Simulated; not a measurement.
**The substitutional impurity Cr_Ga in GaN (F-43m) at charge −1**

Aim: the structure, spin and electronic states of Cr_Ga in GaN (F-43m) with charge −1. The model is a cell of 54 host atoms with 1 Ga taken out and 1 Cr put in.

Calculated with an electronic-structure code; plane-wave PAW DFT, r2SCAN; relaxation and single points of a defect supercell at fixed charge in a uniform background.

## Step 1: Set-up

The cell holds 54 atoms: 26 Ga, 27 N and 1 Cr. Its edges and angles: a = 9.542 Å, b = 9.542 Å, c = 9.542 Å, α = 60.0°, β = 60.0°, γ = 60.0°. It derives from GaN (space group F-43m). Nearest the centre at fractional (0.333, 0.667, 0.667): Cr35 at 0.00 Å, N30 at 1.95 Å, N18 at 1.95 Å, N34 at 1.95 Å, N36 at 1.95 Å, Ga33 at 3.18 Å, Ga17 at 3.18 Å, Ga29 at 3.18 Å. The cell carries charge −1.

Structure file:

```xyz
54
Lattice="0.0000 6.7473 6.7473 6.7473 0.0000 6.7473 6.7473 6.7473 0.0000" Properties=species:S:1:pos:R:3 pbc="T T T"
Ga    0.0000    0.0000    0.0000
N     1.1245    1.1245    1.1245
Ga    2.2491    2.2491    0.0000
N     3.3736    3.3736    1.1245
Ga    4.4982    4.4982    0.0000
N     5.6227    5.6227    1.1245
Ga    2.2491    0.0000    2.2491
N     3.3736    1.1245    3.3736
Ga    4.4982    2.2491    2.2491
N     5.6227    3.3736    3.3736
Ga    6.7473    4.4982    2.2491
N     7.8718    5.6227    3.3736
Ga    4.4982    0.0000    4.4982
N     5.6227    1.1245    5.6227
Ga    6.7473    2.2491    4.4982
N     7.8718    3.3736    5.6227
Ga    8.9964    4.4982    4.4982
N    10.1209    5.6227    5.6227
Ga    0.0000    2.2491    2.2491
N     1.1245    3.3736    3.3736
Ga    2.2491    4.4982    2.2491
N     3.3736    5.6227    3.3736
Ga    4.4982    6.7473    2.2491
N     5.6227    7.8718    3.3736
Ga    2.2491    2.2491    4.4982
N     3.3736    3.3736    5.6227
Ga    4.4982    4.4982    4.4982
N     5.6227    5.6227    5.6227
Ga    6.7473    6.7473    4.4982
N     7.8718    7.8718    5.6227
Ga    4.4982    2.2491    6.7473
N     5.6227    3.3736    7.8718
Ga    6.7473    4.4982    6.7473
N     7.8718    5.6227    7.8718
Cr    8.9964    6.7473    6.7473
N    10.1209    7.8718    7.8718
Ga    0.0000    4.4982    4.4982
N     1.1245    5.6227    5.6227
Ga    2.2491    6.7473    4.4982
N     3.3736    7.8718    5.6227
Ga    4.4982    8.9964    4.4982
N     5.6227   10.1209    5.6227
Ga    2.2491    4.4982    6.7473
N     3.3736    5.6227    7.8718
Ga    4.4982    6.7473    6.7473
N     5.6227    7.8718    7.8718
Ga    6.7473    8.9964    6.7473
N     7.8718   10.1209    7.8718
Ga    4.4982    4.4982    8.9964
N     5.6227    5.6227   10.1209
Ga    6.7473    6.7473    8.9964
N     7.8718    7.8718   10.1209
Ga    8.9964    8.9964    8.9964
N    10.1209   10.1209   10.1209
```

Screening for the image-charge correction: ε∞ = 6.00, ε0 = 10.56, computed on the host (DFPT, PBEsol, on the r2SCAN cell), and a cell off the functional's own equilibrium shifts the ionic part.

The cell's shortest repeat is 9.5 Å.

The run is spin-polarised, with the moment locked to 4 μB.

## Step 2: Geometry, r2SCAN

Each atom starts 0.05 Å or so off its site in a random direction: a symmetric start keeps its symmetry, and would miss off-centre moves and Jahn–Teller distortions. Forces are taken on a 2×2×2 shifted mesh. The cell holds 1 electron more than the neutral one, with a uniform background that keeps it neutral on the whole. The moment is locked at 4 μB to get this spin state; other moments, where tried, are runs of their own.

Contents of qm1_M4.relax/input.yaml:

```yaml
crystal:
  lattice:
    - [0.0, 6.74729083, 6.74729083]
    - [6.74729083, 0.0, 6.74729083]
    - [6.74729083, 6.74729083, 0.0]
  atoms:
    - { symbol: Ga, position: [0.0, 0.0, 0.0] }
    - { symbol: "N", position: [0.08333333, 0.08333333, 0.08333333] }
    - { symbol: Ga, position: [0.0, 0.0, 0.33333333] }
    - { symbol: "N", position: [0.08333333, 0.08333333, 0.41666667] }
    - { symbol: Ga, position: [0.0, 0.0, 0.66666667] }
    - { symbol: "N", position: [0.08333333, 0.08333333, 0.75] }
    - { symbol: Ga, position: [0.0, 0.33333333, 0.0] }
    - { symbol: "N", position: [0.08333333, 0.41666667, 0.08333333] }
    - { symbol: Ga, position: [0.0, 0.33333333, 0.33333333] }
    - { symbol: "N", position: [0.08333333, 0.41666667, 0.41666667] }
    - { symbol: Ga, position: [0.0, 0.33333333, 0.66666667] }
    - { symbol: "N", position: [0.08333333, 0.41666667, 0.75] }
    - { symbol: Ga, position: [0.0, 0.66666667, 0.0] }
    - { symbol: "N", position: [0.08333333, 0.75, 0.08333333] }
    - { symbol: Ga, position: [0.0, 0.66666667, 0.33333333] }
    - { symbol: "N", position: [0.08333333, 0.75, 0.41666667] }
    - { symbol: Ga, position: [0.0, 0.66666667, 0.66666667] }
    - { symbol: "N", position: [0.08333333, 0.75, 0.75] }
    - { symbol: Ga, position: [0.33333333, 0.0, 0.0] }
    - { symbol: "N", position: [0.41666667, 0.08333333, 0.08333333] }
    - { symbol: Ga, position: [0.33333333, 0.0, 0.33333333] }
    - { symbol: "N", position: [0.41666667, 0.08333333, 0.41666667] }
    - { symbol: Ga, position: [0.33333333, 0.0, 0.66666667] }
    - { symbol: "N", position: [0.41666667, 0.08333333, 0.75] }
    - { symbol: Ga, position: [0.33333333, 0.33333333, 0.0] }
    - { symbol: "N", position: [0.41666667, 0.41666667, 0.08333333] }
    - { symbol: Ga, position: [0.33333333, 0.33333333, 0.33333333] }
    - { symbol: "N", position: [0.41666667, 0.41666667, 0.41666667] }
    - { symbol: Ga, position: [0.33333333, 0.33333333, 0.66666667] }
    - { symbol: "N", position: [0.41666667, 0.41666667, 0.75] }
    - { symbol: Ga, position: [0.33333333, 0.66666667, 0.0] }
    - { symbol: "N", position: [0.41666667, 0.75, 0.08333333] }
    - { symbol: Ga, position: [0.33333333, 0.66666667, 0.33333333] }
    - { symbol: "N", position: [0.41666667, 0.75, 0.41666667] }
    - { symbol: Cr, position: [0.33333333, 0.66666667, 0.66666667], spin: 4.0 }
    - { symbol: "N", position: [0.41666667, 0.75, 0.75] }
    - { symbol: Ga, position: [0.66666667, 0.0, 0.0] }
    - { symbol: "N", position: [0.75, 0.08333333, 0.08333333] }
    - { symbol: Ga, position: [0.66666667, 0.0, 0.33333333] }
    - { symbol: "N", position: [0.75, 0.08333333, 0.41666667] }
    - { symbol: Ga, position: [0.66666667, 0.0, 0.66666667] }
    - { symbol: "N", position: [0.75, 0.08333333, 0.75] }
    - { symbol: Ga, position: [0.66666667, 0.33333333, 0.0] }
    - { symbol: "N", position: [0.75, 0.41666667, 0.08333333] }
    - { symbol: Ga, position: [0.66666667, 0.33333333, 0.33333333] }
    - { symbol: "N", position: [0.75, 0.41666667, 0.41666667] }
    - { symbol: Ga, position: [0.66666667, 0.33333333, 0.66666667] }
    - { symbol: "N", position: [0.75, 0.41666667, 0.75] }
    - { symbol: Ga, position: [0.66666667, 0.66666667, 0.0] }
    - { symbol: "N", position: [0.75, 0.75, 0.08333333] }
    - { symbol: Ga, position: [0.66666667, 0.66666667, 0.33333333] }
    - { symbol: "N", position: [0.75, 0.75, 0.41666667] }
    - { symbol: Ga, position: [0.66666667, 0.66666667, 0.66666667] }
    - { symbol: "N", position: [0.75, 0.75, 0.75] }
  host:
    repeats: [3, 3, 3]
    atoms:
      - { symbol: Ga, position: [0.0, 0.0, 0.0] }
      - { symbol: "N", position: [0.25, 0.25, 0.25] }
total_charge: -1
basis:
  ecutwfc: 500
  xc_grid: 2
hamiltonian:
  xc: r2scan
  pseudopotentials: { kind: paw, paw: { folder: soft_1 } }
kpoints:
  mp_grid: { grid: [2, 2, 2], shift: [0.5, 0.5, 0.5] }
magnetization:
  spin_polarized: true
  initial_magnetization: 4
  spin_locking: { lock_magnetization: hard }
scf:
  occupations: { method: fixed }
  max_iter: 100
output:
  forces: true
  charged_corrections:
    epsilon: 6.0
    static_epsilon: 10.56
    defect_position: [0.333333, 0.666667, 0.666667]
relax:
  f_tol: 0.02
  max_steps: 80
  random_displacement: { amplitude: 0.05, seed: 3145 }
checkpoint:
  write: "../qm1_M4.relax.run"
  compress: false
  write_wavefunctions: true
  write_every: 100000
```

Started as:

```
> dft run input.yaml --threads 4 --pin off --max-ram 15073MiB --backend cpu --events-out ev --progress --plain --runs-dir out
```

Numbers of over 12 decimals in the logs are rounded to 6 here.

Output:

```text
[... repeated set-up lines and file paths are left out, and long positions are rounded to six places ...]
Warning: This run holds its total moment fixed (magnetization.spin_locking.lock_magnetization: hard) and mixes its density by anderson or broyden (scf.mixing.algorithm, typed or taken by auto). [...]
Engine: dft, aarch64-unknown-linux-gnu
Pseudopotentials: kind: paw
Pseudopotential: Ga, paw, valence charge 13, recommended cutoff 500 eV (meta_gga), soft_1/Ga.paw
Pseudopotential: N, paw, valence charge 5, recommended cutoff 500 eV (meta_gga), soft_1/N.paw
Pseudopotential: Cr, paw, valence charge 14, recommended cutoff 500 eV (meta_gga), soft_1/Cr.paw
Functional definition: r2SCAN
  parameter k0 = 0.174
  parameter k1 = 0.065
  parameter a1 = 4.9479
  exchange = r2scan_x(k0 = k0, k1 = k1, a1 = a1)
  correlation = r2scan_c
Crystal: 54 atoms, lattice volume = 614.353 Å³
Basis set: ecut = 500 eV, 15593 PW (Γ), exchange–correlation on 144×144×144 points (8 copies of the dense FFT grid, shifted against one another)
Bands: 300, of which v1, the nominal top of the filled ones, is band 244 counted from 1 (243 counted from 0)
Symmetry: 1 space group operations
k-points: 4 of 8 (time reversal used)
Non-local potential: Ga, projectors of the file, l = 0: 2, l = 1: 2, l = 2: 3, l = 3: 1
Non-local potential: N, projectors of the file, l = 0: 2, l = 1: 2, l = 2: 1
Non-local potential: Cr, projectors of the file, l = 0: 3, l = 1: 2, l = 2: 3, l = 3: 1
PAW form: soft (Blöchl's): semilocal exchange-correlation on the pseudo side does not see the compensation charge
PAW frozen core: Ga, regenerated for the run's functional (the file was generated under x = pbe(κ = 0.804, μ = 0.219515), c = pbe(β = 0.066725))
PAW frozen core: N, regenerated for the run's functional (the file was generated under x = pbe(κ = 0.804, μ = 0.219515), c = pbe(β = 0.066725))
PAW frozen core: Cr, regenerated for the run's functional (the file was generated under x = pbe(κ = 0.804, μ = 0.219515), c = pbe(β = 0.066725))
PAW one-centre angular grid: Ga, 590 points (default); XC on 160 Gauss nodes
PAW one-centre angular grid: N, 302 points (default); XC on 160 Gauss nodes
PAW one-centre angular grid: Cr, 590 points (default); XC on 160 Gauss nodes
Initial density: superposition of atomic densities (chi_scale 0.1, normalization cell, long waves kept (reshape's long-wave potential 0.08 eV rms))
Starting moments: Σ|m| = 4 μB on 1 of 54 sites
Initial wavefunctions: pseudopotential atomic-orbital guess
Functional: x = r2scan, c = r2scan; τ floored in thin density (d = 2e-4 eV/Å³)
SCF iter   1: F=—  HF=-112349.965762 eV  |F-HF|=—  |Δ(HF+E_count)|=         —  Δρ=5.60e-2 (↑5.58e-2 ↓5.60e-2)  dr2=6.48e1  dr2_τ=2.00e0  dr2_m=7.59e-1  M=4.000 μB ∫|m|=4.125 μB  β_m=1.20  ethr=3.10e-3  ⟨swp⟩=4.5  Hψ=6378  notcnv=0  defer=398
preconditioner: auto → Resta (q_TF=auto, 2.626 Å⁻¹)  ε∞=4.6  [insulator: Δε(μ)=0.003 eV  Ē_g=17.322 eV  n_scr=168 (ndim 8)  ℏωp=32.8 eV  f_vac=0.000  ε∞_Penn≈4.6]
spin=Collinear: Resta preconditioning applied to the charge; magnetization (m = ρ↑ − ρ↓) channel mixes plain (no charge-response kernel on spin).
SCF iter   2: F=—  HF=-112341.140655 eV  |F-HF|=—  |Δ(HF+E_count)|=    8.83e0  Δρ=3.49e-2 (↑3.49e-2 ↓3.49e-2)  dr2=2.28e1  dr2_τ=9.98e-2  dr2_m=8.06e-3  M=4.000 μB ∫|m|=4.228 μB  β_m=1.20  ethr=3.10e-3  ⟨swp⟩=2.0  Hψ=4612  notcnv=0  defer=415  κ⁻¹=1.0e0(r=1)
SCF iter   3: F=—  HF=-112339.584346 eV  |F-HF|=—  |Δ(HF+E_count)|=    1.56e0  Δρ=1.70e-2 (↑1.70e-2 ↓1.69e-2)  dr2=3.86e0  dr2_τ=2.39e-2  dr2_m=6.66e-3  M=4.000 μB ∫|m|=4.270 μB  β_m=1.20  ethr=3.10e-3  ⟨swp⟩=2.1  Hψ=3921  notcnv=0  defer=421  κ⁻¹=9.0e-2(r=2)
SCF iter   4: F=—  HF=-112339.760292 eV  |F-HF|=—  |Δ(HF+E_count)|=   1.76e-1  Δρ=9.76e-3 (↑9.76e-3 ↓9.70e-3)  dr2=1.23e0  dr2_τ=1.25e-2  dr2_m=2.18e-3  M=4.000 μB ∫|m|=4.257 μB  β_m=1.20  ethr=7.91e-4  ⟨swp⟩=2.0  Hψ=2649  notcnv=0  defer=428  κ⁻¹=1.2e-2(r=3)
SCF iter   5: F=—  HF=-112339.751795 eV  |F-HF|=—  |Δ(HF+E_count)|=   8.50e-3  Δρ=2.53e-3 (↑2.51e-3 ↓2.53e-3)  dr2=9.07e-2  dr2_τ=1.08e-3  dr2_m=7.45e-3  M=4.000 μB ∫|m|=4.234 μB  β_m=1.20  ethr=2.51e-4  ⟨swp⟩=2.4  Hψ=3968  notcnv=0  defer=432  κ⁻¹=2.5e-3(r=4)
SCF iter   6: F=—  HF=-112339.787676 eV  |F-HF|=—  |Δ(HF+E_count)|=   3.59e-2  Δρ=1.77e-3 (↑1.77e-3 ↓1.72e-3)  dr2=3.36e-2  dr2_τ=3.01e-4  dr2_m=2.24e-4  M=4.000 μB ∫|m|=4.222 μB  β_m=1.20  ethr=1.86e-5  ⟨swp⟩=2.2  Hψ=3963  notcnv=0  defer=432  κ⁻¹=5.9e-4(r=5)
SCF iter   7: F=—  HF=-112339.805811 eV  |F-HF|=—  |Δ(HF+E_count)|=   1.81e-2  Δρ=1.28e-3 (↑1.28e-3 ↓1.19e-3)  dr2=1.55e-2  dr2_τ=1.26e-4  dr2_m=8.13e-5  M=4.000 μB ∫|m|=4.218 μB  β_m=1.20  ethr=6.89e-6  ⟨swp⟩=2.1  Hψ=3962  notcnv=0  defer=432  κ⁻¹=1.5e-4(r=6)
SCF iter   8: F=—  HF=-112339.818438 eV  |F-HF|=—  |Δ(HF+E_count)|=   1.26e-2  Δρ=5.10e-4 (↑5.10e-4 ↓4.27e-4)  dr2=2.45e-3  dr2_τ=2.72e-5  dr2_m=6.16e-5  M=4.000 μB ∫|m|=4.216 μB  β_m=1.20  ethr=3.17e-6  ⟨swp⟩=2.5  Hψ=3965  notcnv=0  defer=432  κ⁻¹=1.8e-5(r=7)
SCF iter   9: F=—  HF=-112339.819587 eV  |F-HF|=—  |Δ(HF+E_count)|=   1.15e-3  Δρ=3.35e-4 (↑3.35e-4 ↓2.45e-4)  dr2=8.10e-4  dr2_τ=1.02e-5  dr2_m=2.58e-5  M=4.000 μB ∫|m|=4.217 μB  β_m=1.20  ethr=5.01e-7  ⟨swp⟩=2.0  Hψ=4478  notcnv=0  defer=431  κ⁻¹=5.6e-6(r=8)
[...]
relax step  13: F+E_penalty+E_count = -112341.20924847 eV  Δ(F+E_penalty+E_count) = -3.382e-8 eV  max|allowed force component| = 9.534e-3 eV/Å  Δτ_max = 0.0000 Å  (2 SCF iters, accepted)
[...]
relax step  14: F+E_penalty+E_count = -112341.20927722 eV  Δ(F+E_penalty+E_count) = -2.876e-5 eV  max|allowed force component| = 3.708e-3 eV/Å  Δτ_max = 0.0018 Å  (7 SCF iters, accepted)
NSCF: frozen V_eff on 4 k-points
the band table was solved once a step of the walk had ended and its energy, with any forces and stress, was formed, with the checks that follow a solve (9277 applications of the Hamiltonian). They found nothing against the state; [...]
iter 1 solved again at ethr=1.90e-11 eV; its pass at ethr=3.10e-3 eV (dr2=9.28e-8 eV) is discarded
SCF iter   1: F=—  HF=-112341.209277 eV  |F-HF|=—  |Δ(HF+E_count)|=         —  Δρ=4.07e-6 (↑4.07e-6 ↓2.20e-6)  dr2=9.29e-8  dr2_τ=1.66e-9  dr2_m=1.04e-8  M=4.000 μB ∫|m|=4.196 μB  β_m=1.20  ethr=1.90e-11  ⟨swp⟩=1.0  Hψ=6656  notcnv=0
SCF iter   2: F=-112341.209277 eV  HF=-112341.209277 eV  |F-HF|=7.42e-8  |Δ(HF+E_count)|=   5.00e-8  Δρ=3.98e-6 (↑3.98e-6 ↓2.23e-6)  dr2=9.91e-8  dr2_τ=1.29e-9  dr2_m=5.43e-9  M=4.000 μB ∫|m|=4.196 μB  ethr=1.90e-11  ⟨swp⟩=3.0  Hψ=5582  notcnv=0
SCF 15 converged in 2 iterations: F = -112341.209277 eV  dr2 = 9.91e-8
NSCF: frozen V_eff on 4 k-points
the band table was solved once a step of the walk had ended and its energy, with any forces and stress, was formed, with the checks that follow a solve (7203 applications of the Hamiltonian). They found nothing against the state; [...]
SCF converged after 2 iterations
Stability not checked: this state was not tested for a lower state beside it, because the mixer in use, unlike msr1, does not test its closes by its own steps (another_mixer; see scf.mixing.algorithm and scf.lower_state_search)
Magnetization: 4.0000 μB (246.0000 up, 242.0000 down)
Absolute magnetization: 4.1982 μB (∫|ρ↑−ρ↓|, with the PAW one-centre terms)
Spin contamination: 0.0355 ħ² per cell (⟨S²⟩ above its minimum at these occupations)
Per-site moments (μB) at R_I (Å): [(0.000428961, 0.801810), (0.00129968, 0.803997), (0.000410448, 0.801917), [... 51 left out ...]
Free energy (F): -112341.209277 eV
Harris-Foulkes:  -112341.209277 eV  (|F-HF|=7.42e-8)
Internal energy: -112341.209277 eV  (E = F + TS)
E sigma→0 (E₀):  -112341.209277 eV
Fermi energy:    12.050731 (↑ 12.050731, ↓ 9.376185) eV
--- Per-component energies (eV) ---
  E_band       = -619.513623
  E_kinetic    = 6701.016537
  E_local      = -38425.538399  (includes V_loc(G=0)·N_el)
  E_nonlocal   = -1291.637153
  E_hartree    = 24074.800776
  E_xc         = -3192.566066
  E_vxc        = -3901.768471  (∫ρ·V_xc dr)
  E_paw        = -57041.880446  (= ΣΔE_a)
  E_vpaw       = -12066.699551  (= ΣTr[D̂ρ^β])
  E_aug_tail   = 0.000787  (compensation charges beyond the density's cutoff)
  E_vtau       = 215.510697  (kinetic-family band-sum trace: ∫τ·v_τ [+ j·A + Jᵃ·Aᵃ] dr)
  E_ewald      = -43147.355037
  E_core_change = -18.050275  (= ΣΔE_core)
  E_smearing   = -0.000000  (= −TS)
  E_closure    = -0.000000  (closes the sum)
  E_deformation_potential = -18.130145  (in the stress; not in F)
  Σ components = -112341.209277   (vs F -112341.209277, Δ=0.00e0)
--- Forces (eV/Å), atoms counted from 1 ---
  atom   1  Ga     0.00014571    -0.00000748     0.00025055
  atom   2  N     -0.00000534     0.00025700     0.00027582
  [... 14 atoms left out ...]
  atom  17  Ga    -0.00010696     0.00120093     0.00049896
  atom  18  N      0.00249434     0.00267777    -0.00044269
  [... 6 atoms left out ...]
  atom  25  Ga    -0.00069505    -0.00155463     0.00022844
  [... 3 atoms left out ...]
  atom  29  Ga     0.00052119     0.00076939     0.00047165
  atom  30  N     -0.00023596    -0.00029989     0.00169083
  [... 2 atoms left out ...]
  atom  33  Ga    -0.00153235     0.00005299    -0.00052105
  atom  34  N     -0.00129187     0.00192107    -0.00028006
  atom  35  Cr     0.00178612    -0.00325104     0.00190931
  atom  36  N     -0.00197226    -0.00135042    -0.00358770
  [... 10 atoms left out ...]
  atom  47  Ga     0.00018136    -0.00123839    -0.00060640
  [... 7 atoms left out ...]
  max |Σ_I F_I| component: 4.33e-3 eV/Å
--- Charged-cell corrections in eV (Makov–Payne, q = -1.000 e, ε = 10.560) ---
  F (periodic)     = -112341.209277  (uncorrected; the corrections below are reported, never added to it)
  E_corr1          = +0.231646  (monopole, q²α_M/2εL)
  F Makov-Payne    = -112340.977631  (F + E_corr1; no measured alignment; for a localised charge, not one spread in a band: unchecked)
  no potential alignment in this run, which stands beside a crystal: run the host's input off dft write-host-input, and read the two finished runs by dft place-levels (neither reads a slab, a wire or a sheet, whose cell leaves a vacuum)
--- Band table (eV; the first three rows and the last of 8) ---
  k-point 0 ↑: bands = ["-63.7547", "-34.0087", "-33.9945", "-33.9431", [... 292 left out ...] "18.7375", "18.9757", "19.0472", "19.8373"]
  k-point 1 ↑: bands = ["-63.7547", "-34.0087", "-33.9945", "-33.9431", [... 292 left out ...] "18.5756", "18.6445", "19.1871", "19.3884"]
  [... further k-points left out ...]
--- Relaxed structure (14 steps of the walk, 13 accepted, 0 SCFs on fresh bases) ---
  F+E_penalty+E_count = -112341.20927722 eV   max|allowed force component| = 3.708e-3 eV/Å
  atoms:
    - { symbol: Ga, position: [0.000113, -0.000700, -0.000182] }
    - { symbol: N, position: [0.083313, 0.083097, 0.083015] }
    [... 14 atoms left out ...]
    - { symbol: Ga, position: [0.000322, 0.667192, 0.666565] }
    - { symbol: N, position: [0.073557, 0.754735, 0.751608] }
    [... 6 atoms left out ...]
    - { symbol: Ga, position: [0.335206, 0.333874, -0.003494] }
    [... 3 atoms left out ...]
    - { symbol: Ga, position: [0.335222, 0.334083, 0.667235] }
    - { symbol: N, position: [0.421055, 0.408616, 0.751802] }
    [... 2 atoms left out ...]
    - { symbol: Ga, position: [0.333140, 0.665631, 0.332544] }
    - { symbol: N, position: [0.418388, 0.752717, 0.403365] }
    - { symbol: Cr, position: [0.328816, 0.678712, 0.662319] }
    - { symbol: N, position: [0.419452, 0.752108, 0.758088] }
    [... 10 atoms left out ...]
    - { symbol: Ga, position: [0.665385, 0.332594, 0.667418] }
    [... 7 atoms left out ...]
```

It took 39 min on 4 threads of Arm Neoverse V1, shared host; peak memory 6.2 GiB.

Relaxation path:

| step | energy less that of the first step (eV) | largest force component (eV/Å) |
| --- | --- | --- |
| 1 | 0.0000 | 1.7813 |
| 2 | -0.9940 | 0.9274 |
| 3 | -1.0654 | 2.6280 |
| 4 | -1.3375 | 0.5713 |
| 5 | -1.3609 | 0.2427 |
| 6 | -1.3625 | 0.4697 |
| 7 | -1.3844 | 0.0435 |
| 8 | -1.3854 | 0.0389 |
| 9 | -1.3848 | 0.1179 |
| 10 | -1.3863 | 0.0252 |
| 11 | -1.3868 | 0.0331 |
| 12 | -1.3870 | 0.0095 |
| 13 | -1.3870 | 0.0095 |
| 14 | -1.3870 | 0.0037 |

Relaxation step 9 was tried and not accepted.

The atoms that moved most (Å, from the sites as typed, ahead of the random displacement, the mean shift of all atoms taken out):

| atom | dx | dy | dz | length |
| --- | --- | --- | --- | --- |
| N36 | 0.071 | 0.076 | 0.036 | 0.111 |
| N34 | -0.069 | -0.075 | 0.033 | 0.107 |
| Cr35 | 0.055 | -0.057 | 0.054 | 0.095 |
| N18 | 0.045 | -0.052 | -0.031 | 0.076 |
| N30 | -0.040 | 0.045 | -0.022 | 0.064 |
| Ga29 | 0.011 | 0.020 | 0.021 | 0.031 |
| Ga25 | -0.017 | -0.008 | 0.019 | 0.027 |
| Ga51 | -0.005 | -0.018 | -0.012 | 0.023 |

The largest force component ends at 0.0037 eV/Å, within the tolerance of 0.02 eV/Å. The energy fell by 1.39 eV, counted from the randomly displaced start.

Neighbours of Cr35 at the end:

| atom | distance (Å) |
| --- | --- |
| N18 | 1.990 |
| N34 | 2.020 |
| N36 | 2.027 |
| N30 | 2.104 |
| Ga23 | 3.088 |
| Ga21 | 3.090 |
| Ga5 | 3.098 |
| Ga13 | 3.169 |
| Ga17 | 3.171 |
| Ga51 | 3.178 |
| Ga53 | 3.183 |
| Ga33 | 3.190 |
| Ga31 | 3.194 |

[end of part 1 of 2]

[Logs are printed without paths, hosts, clocks, repeated set-up lines and the standing remarks that a program may print on its own settings, such as how far it seeks lower states.]

[Hosts, paths, dates, database ids (printed as entryN), source tags and the programs' standing remarks are cut or masked in the printed files.]

[A defect's name tells the site on which it was built; relaxed atoms can leave that site.]

[For some hosts the program warned that the k-mesh of the response run may be too coarse for force constants and the static dielectric constant; such warnings are not shown here.]
